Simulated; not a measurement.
# Collinear magnetic orders of CrAgS2, part 2 of 3

Aim: find out whether CrAgS2 carries moments, and which collinear order costs least.

Plane-wave spin-polarised DFT; first run at PBEsol with U = 3.5 eV on Cr d; each input names its own settings.

So far, largest site moment (μB): step 2 (order 1, typed as ferro ++++) 2.93; step 3 (order 2, typed as antiferro ++−−) 2.90.

## Step 4: Run 3 (antiferro +−−+)

Level of this step: PBEsol with U = 3.5 eV on Cr d; plane-wave spin-polarised DFT, collinear, default PAW files, self-consistent single point.

A self-consistent run from these starting moments shows which magnetic state they lead to.

The shells start from the occupation matrices of the lowest run so far, in the hope that the orders share one orbital state.

input.yaml

```yaml
crystal:
  lattice:
    - [8.5335114523, -1.7714530717, 0.0]
    - [8.5335114523, 1.7714530717, 0.0]
    - [-7.1720310159, 0.0, 9.7215998803]
  atoms:
    - { symbol: Cr, position: [0.000296, 0.000296, 0.504292], spin: 3.0 }
    - { symbol: Cr, position: [0.49886, 0.49886, 0.246246], spin: -3.0 }
    - { symbol: Cr, position: [0.000332, 0.000332, 0.004251], spin: -3.0 }
    - { symbol: Cr, position: [0.4989115, 0.4989115, 0.746292], spin: 3.0 }
    - { symbol: Ag, position: [0.771335, 0.771335, 0.807032] }
    - { symbol: Ag, position: [0.2667965, 0.2667965, 0.558766] }
    - { symbol: Ag, position: [0.771316, 0.771316, 0.307041] }
    - { symbol: Ag, position: [0.2668395, 0.2668395, 0.058764] }
    - { symbol: S, position: [0.5942745, 0.5942745, 0.661497] }
    - { symbol: S, position: [0.088895, 0.088895, 0.407486] }
    - { symbol: S, position: [0.5942575, 0.5942575, 0.161485] }
    - { symbol: S, position: [0.088957, 0.088957, 0.907543] }
    - { symbol: S, position: [0.4044665, 0.4044665, 0.837653] }
    - { symbol: S, position: [0.898631, 0.898631, 0.58375] }
    - { symbol: S, position: [0.4044255, 0.4044255, 0.337664] }
    - { symbol: S, position: [0.898575, 0.898575, 0.083638] }
magnetization:
  spin_polarized: true
kpoints:
  mp_grid: { grid: [10, 10, 4] }
hamiltonian:
  xc: pbesol
  hubbard:
    occupation_matrices:
      a0_more:
        matrix:
          - [0.928, 0.0839, 0.0, 0.1244, 0.0]
          - [0.0839, 0.863, 0.0, -0.1832, 0.0]
          - [0.0, 0.0, 0.5886, 0.0, 0.1488]
          - [0.1244, -0.1832, 0.0, 0.7132, 0.0]
          - [0.0, 0.0, 0.1488, 0.0, 0.9293]
      a0_less:
        matrix:
          - [0.0861, -0.0329, 0.0, -0.0498, 0.0]
          - [-0.0329, 0.1143, 0.0, 0.079, 0.0]
          - [0.0, 0.0, 0.2325, 0.0, -0.058]
          - [-0.0498, 0.079, 0.0, 0.1795, 0.0]
          - [0.0, 0.0, -0.058, 0.0, 0.0862]
      a1_more:
        matrix:
          - [0.9242, 0.0839, 0.0, 0.1293, 0.0]
          - [0.0839, 0.8697, 0.0, -0.1787, 0.0]
          - [0.0, 0.0, 0.5838, 0.0, 0.1455]
          - [0.1293, -0.1787, 0.0, 0.7107, 0.0]
          - [0.0, 0.0, 0.1455, 0.0, 0.9324]
      a1_less:
        matrix:
          - [0.0868, -0.0331, 0.0, -0.0522, 0.0]
          - [-0.0331, 0.112, 0.0, 0.0787, 0.0]
          - [0.0, 0.0, 0.2331, 0.0, -0.0564]
          - [-0.0522, 0.0787, 0.0, 0.1807, 0.0]
          - [0.0, 0.0, -0.0564, 0.0, 0.0858]
      a2_more:
        matrix:
          - [0.928, 0.0839, 0.0, 0.1245, 0.0]
          - [0.0839, 0.8632, 0.0, -0.1831, 0.0]
          - [0.0, 0.0, 0.5884, 0.0, 0.1487]
          - [0.1245, -0.1831, 0.0, 0.7131, 0.0]
          - [0.0, 0.0, 0.1487, 0.0, 0.9294]
      a2_less:
        matrix:
          - [0.0861, -0.0329, 0.0, -0.0499, 0.0]
          - [-0.0329, 0.1142, 0.0, 0.079, 0.0]
          - [0.0, 0.0, 0.2326, 0.0, -0.058]
          - [-0.0499, 0.079, 0.0, 0.1795, 0.0]
          - [0.0, 0.0, -0.058, 0.0, 0.0861]
      a3_more:
        matrix:
          - [0.9242, 0.0839, 0.0, 0.1293, 0.0]
          - [0.0839, 0.8697, 0.0, -0.1788, 0.0]
          - [0.0, 0.0, 0.5839, 0.0, 0.1456]
          - [0.1293, -0.1788, 0.0, 0.7106, 0.0]
          - [0.0, 0.0, 0.1456, 0.0, 0.9323]
      a3_less:
        matrix:
          - [0.0868, -0.0332, 0.0, -0.0522, 0.0]
          - [-0.0332, 0.112, 0.0, 0.0787, 0.0]
          - [0.0, 0.0, 0.2332, 0.0, -0.0564]
          - [-0.0522, 0.0787, 0.0, 0.1808, 0.0]
          - [0.0, 0.0, -0.0564, 0.0, 0.0859]
    sites:
      - { site: 0, l: d, u_eff: 3.5, starting_ns: [{ spin: up, occupation_matrix: a0_more }, { spin: down, occupation_matrix: a0_less }] }
      - { site: 1, l: d, u_eff: 3.5, starting_ns: [{ spin: up, occupation_matrix: a1_less }, { spin: down, occupation_matrix: a1_more }] }
      - { site: 2, l: d, u_eff: 3.5, starting_ns: [{ spin: up, occupation_matrix: a2_less }, { spin: down, occupation_matrix: a2_more }] }
      - { site: 3, l: d, u_eff: 3.5, starting_ns: [{ spin: up, occupation_matrix: a3_more }, { spin: down, occupation_matrix: a3_less }] }
scf:
  occupations: { method: fermi_dirac, width: 0.02 }
  lower_state_search: "off"
checkpoint:
  write: ground.run
  compress: false
  write_wavefunctions: false
  write_every: 100000
```

Run with:

```sh
> dft run input.yaml --threads 32 --pin off --max-ram 143360MiB --backend cuda --events-out ev --progress --plain --runs-dir out
```

Numbers of over 12 decimals in the logs are rounded to 6 here.

Output:

```text
[...]
Crystal: 16 atoms, lattice volume = 293.917 Å³
Basis set: ecut = 420 eV, 5713 PW (Γ), FFT grids on a1−a2, a2, a1+a3
Bands: 116, of which v1, the nominal top of the filled ones, is band 90 counted from 1 (89 counted from 0)
Symmetry: 2 space group operations
[...]
k-points: 117 of 400 (time reversal used)
[...]
Free energy (F): -50563.734536 eV
[...]
Internal energy: -50563.734536 eV  (E = F + TS)
E sigma→0 (E₀):  -50563.734536 eV
Fermi energy:    10.243385 eV
[...]
--- Specified on-site occupations, and those of the state reported ---
  electrons in the specified blocks: 18.8799 specified, 18.8715 found
[...]
Occupation matrices written to <dir>
[key lines of the parts left out:]
SCF converged after 20 iterations
Magnetization: -0.0000 μB (90.0000 up, 90.0000 down)
```

It took 8.4 s on 1 × NVIDIA GB200 with 32 threads of Arm Neoverse V2, shared host; peak memory 2.3 GiB.

Site moment by atom:

```tsv
atom	site moment (μB)
Cr1	2.91
Cr2	-2.91
Cr3	-2.91
Cr4	2.91
Ag5	-0.01
Ag6	0.00
Ag7	0.01
Ag8	0.00
S9	-0.15
S10	0.05
S11	0.15
S12	-0.05
S13	0.04
S14	-0.11
S15	-0.04
S16	0.11
```

The run ends antiferromagnetic, with moments up to 2.91 μB, 5.07 meV an atom above the first run in free energy.

## Step 5: Start 4: antiferro q=(0,0,1/2) +−+−+−+−

Wavevectors q are in fractions of the reciprocal vectors of the first cell as typed.

To compare like with like, the orbital state of the lowest run so far is carried over.

This order needs a doubled cell of 32 atoms.

input.yaml

```yaml
crystal:
  lattice:
    - [8.5335114523, -1.7714530717, 0.0]
    - [8.5335114523, 1.7714530717, 0.0]
    - [-14.3440620318, 0.0, 19.4431997606]
  atoms:
    - { symbol: Cr, position: [0.000296, 0.000296, 0.252146], spin: 3.0 }
    - { symbol: Cr, position: [0.000296, 0.000296, 0.752146], spin: -3.0 }
    - { symbol: Cr, position: [0.49886, 0.49886, 0.123123], spin: 3.0 }
    - { symbol: Cr, position: [0.49886, 0.49886, 0.623123], spin: -3.0 }
    - { symbol: Cr, position: [0.000332, 0.000332, 0.0021255], spin: 3.0 }
    - { symbol: Cr, position: [0.000332, 0.000332, 0.5021255], spin: -3.0 }
    - { symbol: Cr, position: [0.4989115, 0.4989115, 0.373146], spin: 3.0 }
    - { symbol: Cr, position: [0.4989115, 0.4989115, 0.873146], spin: -3.0 }
    - { symbol: Ag, position: [0.771335, 0.771335, 0.403516] }
    - { symbol: Ag, position: [0.771335, 0.771335, 0.903516] }
    - { symbol: Ag, position: [0.2667965, 0.2667965, 0.279383] }
    - { symbol: Ag, position: [0.2667965, 0.2667965, 0.779383] }
    - { symbol: Ag, position: [0.771316, 0.771316, 0.1535205] }
    - { symbol: Ag, position: [0.771316, 0.771316, 0.6535205] }
    - { symbol: Ag, position: [0.2668395, 0.2668395, 0.029382] }
    - { symbol: Ag, position: [0.2668395, 0.2668395, 0.529382] }
    - { symbol: S, position: [0.5942745, 0.5942745, 0.3307485] }
    - { symbol: S, position: [0.5942745, 0.5942745, 0.8307485] }
    - { symbol: S, position: [0.088895, 0.088895, 0.203743] }
    - { symbol: S, position: [0.088895, 0.088895, 0.703743] }
    - { symbol: S, position: [0.5942575, 0.5942575, 0.0807425] }
    - { symbol: S, position: [0.5942575, 0.5942575, 0.5807425] }
    - { symbol: S, position: [0.088957, 0.088957, 0.4537715] }
    - { symbol: S, position: [0.088957, 0.088957, 0.9537715] }
    - { symbol: S, position: [0.4044665, 0.4044665, 0.4188265] }
    - { symbol: S, position: [0.4044665, 0.4044665, 0.9188265] }
    - { symbol: S, position: [0.898631, 0.898631, 0.291875] }
    - { symbol: S, position: [0.898631, 0.898631, 0.791875] }
    - { symbol: S, position: [0.4044255, 0.4044255, 0.168832] }
    - { symbol: S, position: [0.4044255, 0.4044255, 0.668832] }
    - { symbol: S, position: [0.898575, 0.898575, 0.041819] }
    - { symbol: S, position: [0.898575, 0.898575, 0.541819] }
magnetization:
  spin_polarized: true
kpoints:
  mp_grid: { grid: [10, 10, 2] }
hamiltonian:
  xc: pbesol
  hubbard:
    occupation_matrices:
      a0_more:
        matrix:
          - [0.928, 0.0839, 0.0, 0.1244, 0.0]
          - [0.0839, 0.863, 0.0, -0.1832, 0.0]
          - [0.0, 0.0, 0.5886, 0.0, 0.1488]
          - [0.1244, -0.1832, 0.0, 0.7132, 0.0]
          - [0.0, 0.0, 0.1488, 0.0, 0.9293]
      a0_less:
        matrix:
          - [0.0861, -0.0329, 0.0, -0.0498, 0.0]
          - [-0.0329, 0.1143, 0.0, 0.079, 0.0]
          - [0.0, 0.0, 0.2325, 0.0, -0.058]
          - [-0.0498, 0.079, 0.0, 0.1795, 0.0]
          - [0.0, 0.0, -0.058, 0.0, 0.0862]
      a1_more:
        matrix:
          - [0.9242, 0.0839, 0.0, 0.1293, 0.0]
          - [0.0839, 0.8697, 0.0, -0.1787, 0.0]
          - [0.0, 0.0, 0.5838, 0.0, 0.1455]
          - [0.1293, -0.1787, 0.0, 0.7107, 0.0]
          - [0.0, 0.0, 0.1455, 0.0, 0.9324]
      a1_less:
        matrix:
          - [0.0868, -0.0331, 0.0, -0.0522, 0.0]
          - [-0.0331, 0.112, 0.0, 0.0787, 0.0]
          - [0.0, 0.0, 0.2331, 0.0, -0.0564]
          - [-0.0522, 0.0787, 0.0, 0.1807, 0.0]
          - [0.0, 0.0, -0.0564, 0.0, 0.0858]
      a2_more:
        matrix:
          - [0.928, 0.0839, 0.0, 0.1245, 0.0]
          - [0.0839, 0.8632, 0.0, -0.1831, 0.0]
          - [0.0, 0.0, 0.5884, 0.0, 0.1487]
          - [0.1245, -0.1831, 0.0, 0.7131, 0.0]
          - [0.0, 0.0, 0.1487, 0.0, 0.9294]
      a2_less:
        matrix:
          - [0.0861, -0.0329, 0.0, -0.0499, 0.0]
          - [-0.0329, 0.1142, 0.0, 0.079, 0.0]
          - [0.0, 0.0, 0.2326, 0.0, -0.058]
          - [-0.0499, 0.079, 0.0, 0.1795, 0.0]
          - [0.0, 0.0, -0.058, 0.0, 0.0861]
      a3_more:
        matrix:
          - [0.9242, 0.0839, 0.0, 0.1293, 0.0]
          - [0.0839, 0.8697, 0.0, -0.1788, 0.0]
          - [0.0, 0.0, 0.5839, 0.0, 0.1456]
          - [0.1293, -0.1788, 0.0, 0.7106, 0.0]
          - [0.0, 0.0, 0.1456, 0.0, 0.9323]
      a3_less:
        matrix:
          - [0.0868, -0.0332, 0.0, -0.0522, 0.0]
          - [-0.0332, 0.112, 0.0, 0.0787, 0.0]
          - [0.0, 0.0, 0.2332, 0.0, -0.0564]
          - [-0.0522, 0.0787, 0.0, 0.1808, 0.0]
          - [0.0, 0.0, -0.0564, 0.0, 0.0859]
    sites:
      - { site: 0, l: d, u_eff: 3.5, starting_ns: [{ spin: up, occupation_matrix: a0_more }, { spin: down, occupation_matrix: a0_less }] }
      - { site: 1, l: d, u_eff: 3.5, starting_ns: [{ spin: up, occupation_matrix: a0_less }, { spin: down, occupation_matrix: a0_more }] }
      - { site: 2, l: d, u_eff: 3.5, starting_ns: [{ spin: up, occupation_matrix: a1_more }, { spin: down, occupation_matrix: a1_less }] }
      - { site: 3, l: d, u_eff: 3.5, starting_ns: [{ spin: up, occupation_matrix: a1_less }, { spin: down, occupation_matrix: a1_more }] }
      - { site: 4, l: d, u_eff: 3.5, starting_ns: [{ spin: up, occupation_matrix: a2_more }, { spin: down, occupation_matrix: a2_less }] }
      - { site: 5, l: d, u_eff: 3.5, starting_ns: [{ spin: up, occupation_matrix: a2_less }, { spin: down, occupation_matrix: a2_more }] }
      - { site: 6, l: d, u_eff: 3.5, starting_ns: [{ spin: up, occupation_matrix: a3_more }, { spin: down, occupation_matrix: a3_less }] }
      - { site: 7, l: d, u_eff: 3.5, starting_ns: [{ spin: up, occupation_matrix: a3_less }, { spin: down, occupation_matrix: a3_more }] }
scf:
  occupations: { method: fermi_dirac, width: 0.02 }
  lower_state_search: "off"
checkpoint:
  write: ground.run
  compress: false
  write_wavefunctions: false
  write_every: 100000
```

Output:

```text
[...]
Crystal: 32 atoms, lattice volume = 587.835 Å³
Basis set: ecut = 420 eV, 11441 PW (Γ)
Bands: 231, of which v1, the nominal top of the filled ones, is band 180 counted from 1 (179 counted from 0)
Symmetry: 2 space group operations
[...]
k-points: 62 of 200 (time reversal used)
[...]
Free energy (F): -101127.550185 eV
[...]
Internal energy: -101127.550185 eV  (E = F + TS)
E sigma→0 (E₀):  -101127.550185 eV
Fermi energy:    10.184196 eV
[...]
--- Specified on-site occupations, and those of the state reported ---
  electrons in the specified blocks: 37.7598 specified, 37.7501 found
[...]
and 8 further, of a largest change up to 0.0016
Occupation matrices written to <dir>
[key lines of the parts left out:]
SCF converged after 21 iterations
Magnetization: 0.0000 μB (180.0000 up, 180.0000 down)
```

Run time: 15 s. Hardware: 1 × NVIDIA GB200 with 32 threads; peak memory 4 GiB.

The run ends antiferromagnetic, with moments up to 2.93 μB, 2.54 meV an atom above the first run in free energy.

(Continued in part 3 of 3.)

[Logs and program files are shortened in this print: banners, set-up blocks, solver, clock and traceback lines can be left out without a mark of their own.]

[Logs are printed without paths, hosts, clocks, repeated set-up lines and the standing remarks that a program may print on its own settings, such as how far it seeks lower states.]

[Hosts, paths, dates, database ids (printed as entryN), source tags and the programs' standing remarks are cut or masked in the printed files.]

[Where a cell is said to come from a database of computed structures, the database is the Materials Project.]
